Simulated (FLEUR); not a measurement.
## Magnetic state of CrSe2 from several starts

Aim: find out whether CrSe2 carries moments, and which collinear order costs least.

Main program and level: FLEUR MaX-R8.1; PBEsol with U = 4.4 eV, J = 0.9 eV on Cr d; all-electron FLAPW, Dirac cores, scalar-relativistic bands.

## Step 1: Starting point

The structure is trigonal, space group P-3m1 (No. 164). Conventional cell: a = 3.528 Å, b = 3.528 Å, c = 5.773 Å, α = 90.00°, β = 90.00°, γ = 120.00°. Nearest to Cr lie 6 Se at 2.49 Å. Se has 3 Cr at 2.49 Å nearest. Farther neighbours and most contacts between anions are not listed.

Structure file:

```xyz
3
Lattice="3.5281 0.0000 0.0000 -1.7640 3.0554 0.0000 0.0000 0.0000 5.7730" Properties=species:S:1:pos:R:3 pbc="T T T"
Cr    0.0000    0.0000    0.0000
Se    1.7640    1.0185    4.3462
Se    0.0000    2.0369    1.4268
```

The cell comes from a database of computed structures and need not be the stable phase.

## Step 2: Start 1: ferro +

The parallel start is the test of whether parallel moments hold. The U counters the self-interaction that shrinks the moments of a localised shell.

inpgen writes inp.xml from crystal.txt; cutoffs, mixing, functional, smearing and local orbitals are then set in the file. The k list default-1 (kpts.xml, not shown) is a Γ-centred 8×8×4 mesh; where the ranks do not divide the number of points, some are split in two of half the weight.

inp.xml

```
<?xml version="1.0" encoding="UTF-8" standalone="no"?>
<fleurInput fleurInputVersion="0.39">
   <comment>
      CrSe2
   </comment>
   <calculationSetup>
      <cutoffs Kmax="3.6" Gmax="10.8" GmaxXC="10.8" numbands="0"/>
      <scfLoop itmax="130" minDistance="0.0001" maxIterBroyd="15" imix="Anderson" alpha="0.05" precondParam="0.0" spinf="2.0" sdNocoIR="T"/>
      <coreElectrons ctail="T" frcor="F" kcrel="0" coretail_lmax="0"/>
      <xcFunctional name="PBEs" relativisticCorrections="F"/>
      <magnetism jspins="2"/>
      <soc l_soc="F" theta="0.0" phi="0.0" spav="F"/>
      <expertModes spex="0" secvar="F"/>
      <geometryOptimization l_f="F" forcealpha="1.0" forcemix="BFGS" epsdisp="0.00001" epsforce="0.00001"/>
      <ldaU l_linMix="F" mixParam="0.05" spinf="1.0"/>
   </calculationSetup>
   <cell>
      <bzIntegration valenceElectrons="46.0" mode="hist" fermiSmearingEnergy="0.00110248">
         <kPointListSelection listName="default-1"/>
         <xi:include xmlns:xi="http://www.w3.org/2001/XInclude" href="kpts.xml"> </xi:include>
      </bzIntegration>
      <xi:include xmlns:xi="http://www.w3.org/2001/XInclude" href="sym.xml"> </xi:include>
      <bulkLattice scale="1.0">
         <bravaisMatrix>
            <row-1>    6.6670781183330181     0.0000000000188973     0.0000000000000000</row-1>
            <row-2>   -3.3335390591665091     5.7738590194852479     0.0000000000000000</row-2>
            <row-3>    0.0000000000000000     0.0000000000000000    10.9094396806507401</row-3>
         </bravaisMatrix>
      </bulkLattice>
   </cell>
   <atomSpecies>
      <species name="Chromium (3.000" element="Cr" atomicNumber="24">
         <mtSphere radius="2.29" gridPoints="757" logIncrement="0.016"/>
         <atomicCutoffs lmax="8" lnonsphr="6"/>
         <electronConfig flipSpins="F">
            <coreConfig>(1s1/2) (2s1/2) (2p1/2) (2p3/2)</coreConfig>
            <valenceConfig>(3s1/2) (3p1/2) (3p3/2) (4s1/2) (3d3/2) (3d5/2)</valenceConfig>
            <stateOccupation state="(4s1/2)" spinUp="0.5" spinDown="0.5"/>
            <stateOccupation state="(3d3/2)" spinUp="1.0" spinDown="1.0"/>
            <stateOccupation state="(3d5/2)" spinUp="3.0" spinDown="0.0"/>
         </electronConfig>
         <energyParameters s="4" p="4" d="3" f="4"/>
         <ldaU l="2" U="4.4" J="0.9" l_amf="F"/>
         <lo type="SCLO" l="0" n="3" eDeriv="0"/>
         <lo type="SCLO" l="1" n="3" eDeriv="0"/>
      </species>
      <species name="Selenium (Se)" element="Se" atomicNumber="34">
         <mtSphere radius="2.29" gridPoints="757" logIncrement="0.016"/>
         <atomicCutoffs lmax="8" lnonsphr="6"/>
         <electronConfig flipSpins="F">
            <coreConfig>(1s1/2) (2s1/2) (2p1/2) (2p3/2) (3s1/2) (3p1/2) (3p3/2)</coreConfig>
            <valenceConfig>(4s1/2) (3d3/2) (3d5/2) (4p1/2) (4p3/2)</valenceConfig>
            <stateOccupation state="(4p1/2)" spinUp="0.666667" spinDown="0.666667"/>
            <stateOccupation state="(4p3/2)" spinUp="1.333333" spinDown="1.333333"/>
         </electronConfig>
         <energyParameters s="4" p="4" d="3" f="4"/>
      </species>
   </atomSpecies>
   <atomGroups>
      <atomGroup species="Chromium (3.000">
         <relPos label="                   1">.0000000000 .0000000000 .0000000000</relPos>
         <force calculate="T" relaxXYZ="TTT"/>
      </atomGroup>
      <atomGroup species="Selenium (Se)">
         <relPos label="                   2">-1.000/3.000 1.000/3.000 -.2471489900</relPos>
         <relPos label="                   3">1.000/3.000 -1.000/3.000 .2471489900</relPos>
         <force calculate="T" relaxXYZ="TTT"/>
      </atomGroup>
   </atomGroups>
   <output dos="F" band="F" slice="F">
      <bandDOS minEnergy="-.5*Htr" maxEnergy="0.5*Htr" sigma="0.015" storeEVData="T"/>
      <plotting iplot="0" polar="F">
         <plot TwoD="T" vec1="  1.0  0.0  0.0" vec2="  0.0  1.0  0.0" vec3="  0.0  0.0  1.0" zero="  0.0  0.0  0.0" file="plot"/>
      </plotting>
      <moessbauerParams electricFieldGradient="F" isomerShift="F" coreHyperfine="F" valenceHyperfine="F"/>
   </output>
</fleurInput>
```

crystal.txt

```
CrSe2
&input film=F cartesian=F /
3.52806580358  0.00000000001  0.00000000000
-1.76403290179  3.05539461212  0.00000000000
0.00000000000  0.00000000000  5.77302686280
1.8897261246
1.0 1.0 1.0

3
24 0.00000000000  0.00000000000  0.00000000000 : 3.000
34 0.66666666667  0.33333333333  0.75285101000
34 0.33333333333  0.66666666667  0.24714899000

&kpt div1=8 div2=8 div3=4 gamma=T /
```

Started as:

```bash
$ OMP_NUM_THREADS=1 inpgen -f crystal.txt > inpgen.log  # inp.xml is then edited as shown
$ OMP_NUM_THREADS=1 mpirun -n 4 fleur_MPI > fleur.log
```

The log of the run:

```text
Welcome to FLEUR        (www.flapw.de)
      MaX-Release 8.1          (www.max-centre.eu)

 ========== k-point set info ==========
 Selected k-point list: default-1
 k-point list type: mesh
 0 x 0 x 0
 Number of k points: 36

 ------------Calculation Setup---------------------------
 Number of MPI-tasks      :            4
 Number of PE/node        :            4
 Number of OMP-threads    :            1
 k-points in parallel     :            4
 pe's per k-point         :            1
 No of k-point loops      :            9
 Eigenvalue solver        :       lapack
 Number of basis functions:          361
 Approximate size of matrices (H+S) per k-point:         0.002 GB
 --------------------------------------------------------
 no density matrix found ... skipping LDA+U
 Reset of history
 Iteration:     1   Distance:      23.58489973 me/bohr^3
 Iteration:     2   Distance:      20.05380130 me/bohr^3
 Iteration:     3   Distance:      11.91173292 me/bohr^3
 Iteration:     4   Distance:       9.94399084 me/bohr^3
 Iteration:     5   Distance:       8.21839997 me/bohr^3
 Iteration:     6   Distance:       3.42148099 me/bohr^3
 Iteration:     7   Distance:       3.67038196 me/bohr^3
 Iteration:     8   Distance:       2.56222787 me/bohr^3
 Iteration:     9   Distance:       1.06097873 me/bohr^3
 Iteration:    10   Distance:       0.90360694 me/bohr^3
 Iteration:    11   Distance:       0.28868270 me/bohr^3
 Iteration:    12   Distance:       0.20894832 me/bohr^3
 Iteration:    13   Distance:       0.08399300 me/bohr^3
 Iteration:    14   Distance:       0.10093140 me/bohr^3
 Iteration:    15   Distance:       0.08368252 me/bohr^3
 Iteration:    16   Distance:       0.03099444 me/bohr^3
 Iteration:    17   Distance:       0.03063387 me/bohr^3
 Iteration:    18   Distance:       0.02429981 me/bohr^3
 Iteration:    19   Distance:       0.00939108 me/bohr^3
 Iteration:    20   Distance:       0.00257379 me/bohr^3
 Iteration:    21   Distance:       0.00280707 me/bohr^3
 Iteration:    22   Distance:       0.00075677 me/bohr^3
 Iteration:    23   Distance:       0.00032125 me/bohr^3
 Iteration:    24   Distance:       0.00029713 me/bohr^3
 Iteration:    25   Distance:       0.00016482 me/bohr^3
 Iteration:    26   Distance:       0.00007379 me/bohr^3

 ********************************************************************
 Run finished successfully
 Stop message:
   all done
 ********************************************************************

--- out.xml (last complete iteration) ---
<iteration numberForCurrentRun="   26" overallNumber="   26">
         [... left out ...]
         <bandgap value="0.0499935506" units="eV"/>
         <sumValenceSingleParticleEnergies value="-42.6096240154" units="Htr"/>
         <FermiEnergy value="0.2053570904" units="Htr"/>
         <valenceDensity>
            <mtCharges spin="1">
               <mtCharge atomType="1" total="7.7108577" s="1.1393751" p="3.1322469" d="3.4247047" f="0.0120761"/>
               <mtCharge atomType="2" total="6.9914601" s="0.7820003" p="1.1975105" d="5.0038763" f="0.0060573"/>
            </mtCharges>
            <mtCharges spin="2">
               <mtCharge atomType="1" total="4.8006101" s="1.1077570" p="3.1153445" d="0.5607237" f="0.0136799"/>
               <mtCharge atomType="2" total="7.1776017" s="0.7836904" p="1.3899528" d="5.0009174" f="0.0023522"/>
            </mtCharges>
            <spinDependentCharge spin="1" total="24.3135738" interstitial="2.6197959" mtSpheres="21.6937779"/>
            <spinDependentCharge spin="2" total="21.6864262" interstitial="2.5306126" mtSpheres="19.1558136"/>
            <totalCharge value="46.0000000000"/>
         </valenceDensity>
         [... left out ...]
         <allElectronCharges>
            <spinDependentCharge spin="1" total="47.3135738" interstitial="2.6199138" mtSpheres="44.6936600"/>
            <spinDependentCharge spin="2" total="44.6864262" interstitial="2.5307317" mtSpheres="42.1556945"/>
            <totalCharge value="91.9999999852"/>
         </allElectronCharges>
         <magneticMomentsInMTSpheres units="muBohr">
            <globalMagMoment atomType="1" vec="0.00000   0.00000   2.91025"/>
            <localMagMoment atomType="1" vec="0.00000   0.00000   2.91025"/>
            <globalMagMoment atomType="2" vec="0.00000   0.00000  -0.18614"/>
            <localMagMoment atomType="2" vec="0.00000   0.00000  -0.18614"/>
         </magneticMomentsInMTSpheres>
         <moessbauerParams unitsHFF="kG" unitsIS="e/bohr^3" unitsEFG="Htr/bohr^2">
         </moessbauerParams>
         <totalEnergy value="    -5906.9370006047" units="Htr">
            <sumOfEigenvalues value="    -3422.0696049640">
               <coreElectrons value="-3379.4599809487"/>
               <valenceElectrons value="-42.6096240154"/>
            </sumOfEigenvalues>
            <densityCoulombPotentialIntegral value="-9167.5805973820"/>
            <densityEffectivePotentialIntegral value="-9456.7893900224"/>
            <chargeDenXCDenIntegral value="-220.5189886061"/>
            <FockExchangeEnergyValence value="0.0000000000"/>
            <FockExchangeEnergyCore value="0.0000000000"/>
            <atomTypeDependentContributions atomType="1">
               <electronNucleiInteractionDifferentMTs value="1248.1682574533"/>
               <MadelungTerm value="-9.5341433475"/>
            </atomTypeDependentContributions>
            <atomTypeDependentContributions atomType="2">
               <electronNucleiInteractionDifferentMTs value="5846.2070026017"/>
               <MadelungTerm value="-33.6208948455"/>
            </atomTypeDependentContributions>
            <dftUCorrection value="-0.1827998821"/>
            <tkbTimesEntropy value="0.0000784038"/>
            <freeEnergy value="-5906.9370790085"/>
            <extrapolationTo0K value="-5906.9370398066"/>
         </totalEnergy>
         <ldaUDensityMatrix>
            <densityMatrixFor spin="1" atomType="1" uIndex="1" l="2" U="4.40000000" J="0.90000000">
               (+0.72068,+0.00000) (+0.00000,+0.00000) (+0.00000,+0.00000) (+0.00000,-0.22185) (+0.00000,+0.00000)
               (+0.00000,+0.00000) (+0.55351,+0.00000) (+0.00000,+0.00000) (+0.00000,+0.00000) (+0.00000,+0.22185)
               (+0.00000,+0.00000) (+0.00000,+0.00000) (+0.87631,+0.00000) (+0.00000,+0.00000) (+0.00000,+0.00000)
               (+0.00000,+0.22185) (+0.00000,+0.00000) (+0.00000,+0.00000) (+0.55351,+0.00000) (+0.00000,+0.00000)
               (+0.00000,+0.00000) (+0.00000,-0.22185) (+0.00000,+0.00000) (+0.00000,+0.00000) (+0.72068,+0.00000)
            </densityMatrixFor>
            <densityMatrixFor spin="2" atomType="1" uIndex="1" l="2" U="4.40000000" J="0.90000000">
               (+0.10022,+0.00000) (+0.00000,+0.00000) (+0.00000,+0.00000) (+0.00000,+0.09095) (+0.00000,+0.00000)
               (+0.00000,+0.00000) (+0.16365,+0.00000) (+0.00000,+0.00000) (+0.00000,+0.00000) (+0.00000,-0.09095)
               (+0.00000,+0.00000) (+0.00000,+0.00000) (+0.03299,+0.00000) (+0.00000,+0.00000) (+0.00000,+0.00000)
               (+0.00000,-0.09095) (+0.00000,+0.00000) (+0.00000,+0.00000) (+0.16365,+0.00000) (+0.00000,+0.00000)
               (+0.00000,+0.00000) (+0.00000,+0.09095) (+0.00000,+0.00000) (+0.00000,+0.00000) (+0.10022,+0.00000)
            </densityMatrixFor>
         </ldaUDensityMatrix>
         <ldaUDensityMatrixConvergence>
            <distance spin="1" distance="0.000002"/>
            <distance spin="2" distance="0.000005"/>
         </ldaUDensityMatrixConvergence>
         <densityConvergence units="me/bohr^3">
            <chargeDensity spin="1" distance="0.0000278800"/>
            <chargeDensity spin="2" distance="0.0000478110"/>
            <overallChargeDensity distance="0.0000737944"/>
            <spinDensity distance="0.0000260913"/>
         </densityConvergence>
      </iteration>
```

Elapsed: 35 s, on 4 MPI ranks of Intel Xeon Platinum 8375C at 2.90GHz (Ice Lake), shared host; peak memory 0.27 GiB; 2.3 min of CPU time.

Spin moment in the muffin-tin sphere by atom:

```
atom  spin moment in the muffin-tin sphere (μB)
 Cr1                                       2.91
 Se2                                      -0.19
 Se3                                      -0.19
```

This step gave:

```yaml
free_energy: -160735.9464 eV
program_s_band_gap_on_this_mesh_in_a_metal_only_a_level_spacing: 0.04999 eV
magnetization: 2.627 μB
final_state: ferromagnetic, with opposed induced moments
```

After 26 cycles the largest moment stands at 2.91 μB.

(Part 1 of 2 ends here.)

[Logs and program files are shortened in this print: banners, set-up blocks, solver, clock and traceback lines can be left out without a mark of their own.]

[Logs are printed without paths, hosts, clocks, repeated set-up lines and the standing remarks that a program may print on its own settings, such as how far it seeks lower states.]

[Hosts, paths, dates, database ids (printed as entryN), source tags and the programs' standing remarks are cut or masked in the printed files.]

[Where a cell is said to come from a database of computed structures, the database is the Materials Project.]
